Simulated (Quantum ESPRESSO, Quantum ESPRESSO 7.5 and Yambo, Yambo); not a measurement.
# Excitons of TlBr (Pm-3m) on ever denser meshes

Aim: the absorption spectrum of TlBr (Pm-3m) with electron-hole interaction, and what each part of the kernel does.

Method: PBE and many-body steps on it, plane waves, in Quantum ESPRESSO 7.5 and Yambo 5.3.0.

## Step 1: Starting point

Symmetry: Pm-3m, No. 221, cubic system. Conventional cell: a = 3.980 Å, b = 3.980 Å, c = 3.980 Å, α = 90.00°, β = 90.00°, γ = 90.00°. Nearest to Tl lie 8 Br at 3.45 Å. Br has 8 Tl at 3.45 Å nearest. Farther neighbours and most contacts between anions are not listed.

As a file:

```cif
data_structure
_symmetry_space_group_name_H-M 'Pm-3m'
_symmetry_Int_Tables_number 221
_cell_length_a 3.9800
_cell_length_b 3.9800
_cell_length_c 3.9800
_cell_angle_alpha 90.000
_cell_angle_beta 90.000
_cell_angle_gamma 90.000
_cell_volume 63.04
loop_
_atom_site_label
_atom_site_type_symbol
_atom_site_symmetry_multiplicity
_atom_site_Wyckoff_symbol
_atom_site_fract_x
_atom_site_fract_y
_atom_site_fract_z
_atom_site_occupancy
Tl1 Tl 1 a 0.00000 0.00000 0.00000 1
Br1 Br 1 b 0.50000 0.50000 0.50000 1
```

The cell and positions come from the Crystallography Open Database and are kept as given unless a step says otherwise. Spin-orbit coupling is left out unless a step names it.

## Step 2: Empty states on the mesh, 4×4×4 mesh, 162 bands

This step: Quantum ESPRESSO 7.5; DFT, PBE, plane waves, norm-conserving pseudopotentials.

The sums over transitions need many empty states on a uniform mesh; this step solves for them.

pw.in

```
&control
  calculation = 'nscf'
  prefix = 'x'
  outdir = 'o'
  pseudo_dir = 'pseudo'
/
&system
  ibrav = 0
  nat = 2
  ntyp = 2
  ecutwfc = 76.0
  nbnd = 162
  force_symmorphic = .true.
/
&electrons
  conv_thr = 1e-9
  electron_maxstep = 80
  diago_full_acc = .true.
  diago_thr_init = 5e-6
/
ATOMIC_SPECIES
  Tl 204.38 Tl.upf
  Br 79.904 Br.upf
CELL_PARAMETERS angstrom
  3.9800000000 0.0000000000 0.0000000000
  0.0000000000 3.9800000000 0.0000000000
  0.0000000000 0.0000000000 3.9800000000
ATOMIC_POSITIONS crystal
  Tl 0.0000000000 0.0000000000 0.0000000000
  Br 0.5000000000 0.5000000000 0.5000000000
K_POINTS automatic
  4 4 4 0 0 0
```

Launch:

```bash
OMP_NUM_THREADS=1 mpirun -n 4 pw.x -nk 4 -in pw.in > pw.out
```

The log of the run:

```text
Program PWSCF v.7.5 starts

     This program is part of the open-source Quantum ESPRESSO suite
     for quantum simulation of materials; please cite
         "P. Giannozzi et al., J. Phys.:Condens. Matter 21 395502 (2009);
         "P. Giannozzi et al., J. Phys.:Condens. Matter 29 465901 (2017);
         "P. Giannozzi et al., J. Chem. Phys. 152 154105 (2020);
     in publications or presentations arising from this work. More details at

     Atomic positions and unit cell read from directory:
     o/x.save/

     Message from routine setup:
[...]
k = 0.0000 0.0000-0.5000 (  4748 PWs)   bands (ev):

[...]
55.0355  55.1571  55.4642  56.1786  57.0943  57.7847  57.7847  59.0176
     [... 9 further rows ...]
    96.7059  97.5828  98.2717  98.3390  99.8343 100.0237 100.0237 100.1866
   100.1866 100.8100

          k = 0.0000 0.2500 0.2500 (  4741 PWs)   bands (ev):

     [... further k-points ...]

     highest occupied, lowest unoccupied level (ev):     7.5293    9.3938

     XML data file, pseudopotentials, collected wavefunctions

=------------------------------------------------------------------------------=
   JOB DONE.
=------------------------------------------------------------------------------=
```

Wall time 22 s (4 MPI ranks of Arm Neoverse V1, shared host); peak memory 0.46 GiB.

This step gave:

```yaml
gap: 1.864 eV
k_of_the_valence_top: 0, 0, -0.5
k_of_the_conduction_bottom: 0, 0, -0.5
least_direct_gap: 1.864 eV
k_points_computed: 10
lowest_point_of_the_top_converged_band_above_the_valence_top: 91.5119 eV
```

On this mesh the gap is 1.864 eV.

The density comes from a self-consistent run that is not shown.

## Step 3: Conversion and set-up

This step: Yambo 5.3.0; conversion and set-up on PBE, plane waves, norm-conserving pseudopotentials.

The states are converted to the many-body program's format and the q mesh is built.

Launch:

```bash
(cd o/x.save; p2y > p2y.log; mv SAVE ../..); yambo > setup.log
```

The log of the run:

```text
 Yambo, version 5.3.0

 [02] CORE Variables Setup
 =========================

  [02.01] Unit cells
  ==================

  Cell kind             :  CUB
  Atoms in the cell     :  Tl  Br
  number of Tl atoms    :  1
  number of Br atoms    :  1

  List of atomic masses
  Mass of Tl    :  204.3800
  Mass of Br    :  79.90400

  List of atomic coordinates    : [cc]
  Tl1       :  0.000000  0.000000  0.000000  order 1
  Br1       :  3.760555  3.760555  3.760555  order 2

  Alat factors          :  7.521110  7.521110  7.521110 [a.u.]
  Direct lattice volume :  425.4473 [a.u.]
[...]
IBZ Q-points                                      :  10
 BZ  Q-points                                      :   64

 K/Q-points units:
 rlu = crystal or reduced units; cc = cartesian coordinates; iku = interal k-units

 Q [ 1]         [rlu]:  0.000000  0.000000  0.000000
 Q [ 2]         [rlu]:  0.000000  0.000000  0.250000
 Q [ 3]         [rlu]:  0.000000  0.000000 -0.500000
[...]
Q [ 8]         [rlu]:  0.250000  0.250000 -0.500000
 Q [ 9]         [rlu]:  0.250000 -0.500000 -0.500000
 Q [10]         [rlu]: -0.500000 -0.500000 -0.500000

  [03.01] X indexes
  =================

   [03.01.01] Sigma indexes
   ========================

 [06] Game Over & Game summary
```

## Step 4: Screening and self-energy, 4×4×4 mesh, 162 bands, screening to 163.3 eV

G0W0 replaces the xc potential by the self-energy, built once from these orbitals. Only a window of levels is corrected, while the sums run over the empty bands that the input names.

This step: G0W0 on PBE, plane waves, norm-conserving pseudopotentials.

gw1.in

```
HF_and_locXC
gw0
dyson
ppa
em1d
rim_cut
RandQpts= 1000000
RandGvec= 1 RL
EXXRLvcs= 76 Ry
VXCRLvcs= 304 Ry
Chimod= "HARTREE"
% BndsRnXp
 1 | 162 |
%
NGsBlkXp= 12 Ry
% LongDrXp
 1 | 1 | 1 |
%
% GbndRnge
 1 | 162 |
%
DysSolver= "n"
ExtendOut
PPAPntXp= 27.21138 eV
% QPkrange
 3 | 3 | 18 | 21 |
 1 | 1 | 18 | 21 |
%
```

Launch:

```bash
OMP_NUM_THREADS=1 mpirun -n 4 yambo -F gw1.in -J gw1 -C gw1 > gw1.log
```

The log of the run:

```text
 Yambo, version 5.3.0

 [02] CORE Variables Setup
 =========================

  [... cell, symmetries and grids as in the set-up ...]

  [02.05] Energies & Occupations
  ==============================

  [X] === General ===
  [X] Electronic Temperature                        :  0.000000  0.000000 [eV K]
  [X] Bosonic    Temperature                        :  0.000000  0.000000 [eV K]
  [X] Finite Temperature mode                       : no
  [X] El. density                                   :  0.60275E+24 [cm-3]
[...]
QP @ state[ 1 ] b range                          :  18  21
   QP @ state[ 2 ] K range                          :  3  3
   QP @ state[ 2 ] b range                          :  18  21
   GF energies kind                                 : Perdew, Burke & Ernzerhof(X)+Perdew, Burke & Ernzerhof(C)
   GF WF`s kind                                     : Perdew, Burke & Ernzerhof(X)+Perdew, Burke & Ernzerhof(C)
   Xs energies kind                                 : Perdew, Burke & Ernzerhof(X)+Perdew, Burke & Ernzerhof(C)
   Xs WF`s kind                                     : Perdew, Burke & Ernzerhof(X)+Perdew, Burke & Ernzerhof(C)

 [11] Game Over & Game summary
```

This step gave:

```
G0W0 gap on the points computed              : 3.448 eV
starting gap on the mesh                     : 1.864 eV
k of the valence top                         : 0, 0, -0.5
k of the conduction bottom                   : 0, 0, -0.5
least direct G0W0 gap on the computed points : 3.448 eV
```

The gap on the mesh goes from 1.86 eV to 3.45 eV, a correction of +1.58 eV.

The gap opens by 1.583 eV; the next steps shift the empty bands rigidly by 1.583 eV.

## Step 5: Empty states on the mesh, 4×4×4 mesh, 33 bands

This step: Quantum ESPRESSO 7.5; DFT, PBE, plane waves, norm-conserving pseudopotentials.

Changes to pw.in since step 2:

```diff
@@ -11,3 +11,3 @@
   ecutwfc = 76.0
-  nbnd = 162
+  nbnd = 33
   force_symmorphic = .true.
```

Launch:

```bash
OMP_NUM_THREADS=1 mpirun -n 4 pw.x -nk 4 -in pw.in > pw.out
```

The log of the run:

```text
[banner, memory and clock lines left out]
Program PWSCF v.7.5 starts

     Atomic positions and unit cell read from directory:
     o/x.save/

     Message from routine setup:
     using ibrav=0 with symmetry is DISCOURAGED, use correct ibrav instead

     G-vector sticks info

     bravais-lattice index     =            0
     lattice parameter (alat)  =       7.5211  a.u.
     unit-cell volume          =     425.4473 (a.u.)^3
     number of atoms/cell      =            2
     number of atomic types    =            2
     number of electrons       =        38.00
[...]
6.2297   6.2297   6.2297  14.5495  14.5495  14.7602  14.7602  14.7602
[...]
23.4703

          k = 0.0000 0.0000 0.2500 (  4757 PWs)   bands (ev):

[...]
26.1169

          k = 0.0000 0.0000-0.5000 (  4748 PWs)   bands (ev):

[...]
6.7286   6.7286   7.5293   9.3938  13.3023  13.3023  15.5505  17.9436
    20.7293  21.1038  22.1117  22.4052  22.4052  22.4132  22.4132  22.4594
    26.4725

          k = 0.0000 0.2500 0.2500 (  4741 PWs)   bands (ev):

     [... further k-points ...]

     highest occupied, lowest unoccupied level (ev):     7.5293    9.3938

     XML data file, pseudopotentials, collected wavefunctions
```

Run time: 2.7 s. Hardware: 4 MPI ranks; peak memory 0.26 GiB.

This step gave:

```yaml
gap: 1.864 eV
k_of_the_valence_top: 0, 0, -0.5
k_of_the_conduction_bottom: 0, 0, -0.5
least_direct_gap: 1.864 eV
k_points_computed: 10
lowest_point_of_the_top_converged_band_above_the_valence_top: 15.94 eV
```

On this mesh the gap is 1.864 eV.

## Step 6: Conversion and set-up

This step: Yambo 5.3.0; conversion and set-up on PBE, plane waves, norm-conserving pseudopotentials.

Launch:

```bash
(cd o/x.save; p2y > p2y.log; mv SAVE ../..); yambo > setup.log
```

The log of the run:

```text
 Yambo, version 5.3.0

 [02] CORE Variables Setup
 =========================

  [02.01] Unit cells
  ==================

  Cell kind             :  CUB
  Atoms in the cell     :  Tl  Br
  number of Tl atoms    :  1
  number of Br atoms    :  1

  List of atomic masses
  Mass of Tl    :  204.3800
  Mass of Br    :  79.90400

  List of atomic coordinates    : [cc]
  Tl1       :  0.000000  0.000000  0.000000  order 1
  Br1       :  3.760555  3.760555  3.760555  order 2

  Alat factors          :  7.521110  7.521110  7.521110 [a.u.]
  Direct lattice volume :  425.4473 [a.u.]
[...]
IBZ Q-points                                      :  10
 BZ  Q-points                                      :   64

 K/Q-points units:
 rlu = crystal or reduced units; cc = cartesian coordinates; iku = interal k-units

 Q [ 1]         [rlu]:  0.000000  0.000000  0.000000
 Q [ 2]         [rlu]:  0.000000  0.000000  0.250000
 Q [ 3]         [rlu]:  0.000000  0.000000 -0.500000
[...]
Q [ 8]         [rlu]:  0.250000  0.250000 -0.500000
 Q [ 9]         [rlu]:  0.250000 -0.500000 -0.500000
 Q [10]         [rlu]: -0.500000 -0.500000 -0.500000

  [03.01] X indexes
  =================

   [03.01.01] Sigma indexes
   ========================

 [06] Game Over & Game summary
```

[end of part 1 of 4]

[Paths, hosts, dates, memory and timing lines, banners, echoed tables and standing remarks are left out of the program output.]

[Logs are printed without paths, hosts, clocks, repeated set-up lines and the standing remarks that a program may print on its own settings, such as how far it seeks lower states.]

[Runs of the session that timed out or met a known fault of the program may be left out.]

[Hosts, paths, dates, database ids (printed as entryN), source tags and the programs' standing remarks are cut or masked in the printed files.]
